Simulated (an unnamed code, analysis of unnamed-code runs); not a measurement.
# AlH3 (R-3c): Al_H, q = +1, part 2 of 2

Aim: the structure, spin and electronic states of Al_H in AlH3 (R-3c) with charge +1. The model is a cell of 64 host atoms with 1 H taken out and 1 Al put in.

unnamed code; plane-wave PAW DFT, r2SCAN; relaxation and single points of a defect supercell at fixed charge in a uniform background.

So far: Set-up; Geometry, r2SCAN; Single point on the relaxed structure.

**4. A variation**

The first relaxation is repeated from undisplaced atoms, with a change in its input.

The input, qp1_M1.try0/input.yaml:

```yaml
crystal:
  lattice:
    - [2.21641367, 1.27964705, 3.92043063]
    - [-2.21641367, 1.27964705, 3.92043063]
    - [0.0, -2.55929405, 3.92043065]
  atoms:
    - { symbol: Al, position: [0.5, 0.5, 0.5] }
    - { symbol: Al, position: [0.0, 0.0, 0.0] }
    - { symbol: H, position: [0.37732822, 0.75, 0.12267178] }
    - { symbol: H, position: [0.75, 0.12267178, 0.37732822] }
    - { symbol: H, position: [0.87732822, 0.62267178, 0.25] }
    - { symbol: H, position: [0.25, 0.87732822, 0.62267178] }
    - { symbol: H, position: [0.62267178, 0.25, 0.87732822] }
    - { symbol: H, position: [0.12267178, 0.37732822, 0.75] }
  supercell: [2, 2, 2]
  defects: [{ substitution: { at: 27, symbol: Al } }]
total_charge: 1
basis:
  ecutwfc: 500
  xc_grid: 2
hamiltonian:
  xc: r2scan
kpoints:
  mp_grid: { grid: [1, 1, 1] }
magnetization:
  spin_polarized: true
  initial_magnetization: 1
  spin_locking: { lock_magnetization: hard }
scf:
  occupations: { method: fermi_dirac, width: 0.01 }
  max_iter: 100
output:
  forces: true
  charged_corrections:
    epsilon: [4.62, 4.62, 4.82]
    static_epsilon: [11.29, 11.29, 13.67]
    defect_position: [0.375, 0.55869, 0.69131]
relax:
  f_tol: 0.01
  max_steps: 40
  escape_saddle: false
```

On the command line:

```bash
dft run input.yaml --threads 4 --pin off --max-ram 7536MiB --backend cpu --events-out ev --progress --plain --runs-dir out
```

The job ended after 89 s (4 threads of Arm Neoverse V2, shared host; peak memory 1.1 GiB).

The change under test: symmetric start. Keys that steer the run, such as step limits, occupations and the start, can differ too, as the input shows.

The steps of the relaxation:

```
step  energy less that of the first step (eV)  largest force component (eV/Å)
   1                                   0.0000                         18.6148
   2                                  -7.4695                          7.6350
   3                                 -10.4230                          3.5780
   4                                 -11.5533                          2.6165
   5                                 -12.3280                          1.9672
   6                                 -12.8830                          1.3784
   7                                 -13.3211                          0.6262
   8                                 -13.6021                          0.1850
   9                                 -13.5680                          0.2955
  10                                 -13.6258                          0.0235
  11                                 -13.6268                          0.0061
```

Relaxation step 9 was tried and not accepted.

Forces are held to the 2 operations that the run works with; a distortion that breaks them can't arise in this run.

The atoms that moved most (Å):

```
atom      dx      dy      dz  length
Al28   0.667  -1.155   0.000   1.334
 H14   0.095   0.042   0.164   0.194
 H46  -0.084  -0.062  -0.164   0.194
Al18  -0.163  -0.017  -0.063   0.175
Al41   0.096   0.132   0.063   0.175
Al34   0.050  -0.094  -0.081   0.134
 Al1   0.057  -0.090   0.081   0.134
 H45   0.086   0.073   0.060   0.128
```

With the change (symmetric start) the relaxation ends 0.255 eV above the first.

From the caveats of place-levels on the r2SCAN run of this state at a 2×2×2 shifted mesh, each cut to its opening words:

- charge +1 (1 μB): it parts from the run at its places by a charge that spreads by about 2.4 Å along one vector (1.3 Å or more is wide), by its potential at epsilon [4.62, 4.62, [...]
- charge +1 (1 μB): a band-filling correction moves a carrier to the host's band edge, which changes its energy by -0.208 eV
- charge +1 (1 μB): its alignment with the host at atomic sites is doubtful: the cell is too small to show whether the defect's potential has decayed: take a larger one
- charge +1 (1 μB): its alignment with the host at atomic sites is doubtful: the bonds of the host's hydrogens, which are not read, differ in the charged cell from the host's by [...]
- charge +1 (1 μB): the host's ions (past the first shell or, of a walk that freed a part, those that it held) aren't shown at rest: they stand up to 0.296 Å off their sites, 0.84 [...]
- charge +1 (1 μB): the far atoms show a dipole or second moment of the defect's charge, for which the correction takes or leaves out 0.144 eV: further moments aren't read, and [...]
- charge +1 (1 μB): its sublattices stand up to 0.0305 Å off the host's, which by the two runs' forces adds about +0.04 eV to its energy against the host's, and moves the band [...]
- charge +1 (1 μB): its moments are held at its close (magnetization.spin_locking), by a field of 0.119 eV a Bohr magneton, and its energy and levels are of the state that this [...]
- charge +1 (1 μB): flagged: stability check not made

The relaxation ends 213 meV an atom lower, with a largest force component of 0.0061 eV/Å.

**5. Outcome**

- charge: +1
- total moment: 1.00 μB, locked in the input
- energy gained in the first finished relaxation of this state as set up: 14.37 eV, from the randomly displaced start
- largest displacement from the ideal sites: 1.55 Å
- neighbours of Al28: H 1.76, H 1.77, H 1.79, H 1.82, H 1.91, Al 2.57 Å
- move of Al28 off its site: 1.55 Å
- states at the filling edge: highest filled above lowest empty

What this shows: At charge +1 the cell relaxes by 14.37 eV from its start (a figure that depends in part on that start) in its first finished relaxation; after the last one (r2SCAN) atoms stand up to 1.55 Å from the ideal sites. place-levels (r2SCAN) holds charge +1 at 1 μB, and puts (+2/+1) at 3.08 eV (with band filling) above the valence top, with a gap of 3.04 eV. The energy fell by 14.368 eV from the randomly displaced start; against the sites as typed, Al28 ends farthest off, by 1.55 Å, once the mean shift is taken out. Al28 ends 1.55 Å from where it was put, so the defect's name tells the start alone. Against a neutral run at the same places, place-levels reads the difference in charge as wide (2.40 Å where it is widest against the cell, wide from 1.26 Å); the carrier so read can be that of either run. Under r2SCAN at a 2×2×2 shifted mesh, the highest filled level lies above the lowest empty one, over k-points or spin channels, under a smearing of 0.01 eV. Under r2SCAN at a 2×2×2 shifted mesh, the place-levels run that reads this state adds a band-filling term of -0.21 eV, which it does where it finds carriers beyond a band edge of the host. Under r2SCAN the spin or a carrier reads as spread out; as far as it is, those hyperfine couplings shrink as the cell grows and aren't those of a centre alone. With the change (symmetric start) the relaxation ends 0.255 eV above the first. Limits: the images are only 8.9 Å apart; r2SCAN makes the gap too small and tends to spread out bound carriers; force components of up to 0.17 eV/Å remain in a run at the final settings.

[Logs are printed without paths, hosts, clocks, repeated set-up lines and the standing remarks that a program may print on its own settings, such as how far it seeks lower states.]

[Hosts, paths, dates, database ids (printed as entryN), source tags and the programs' standing remarks are cut or masked in the printed files.]

[A defect's name tells the site on which it was built; relaxed atoms can leave that site.]

[For some hosts the program warned that the k-mesh of the response run may be too coarse for force constants and the static dielectric constant; such warnings are not shown here.]
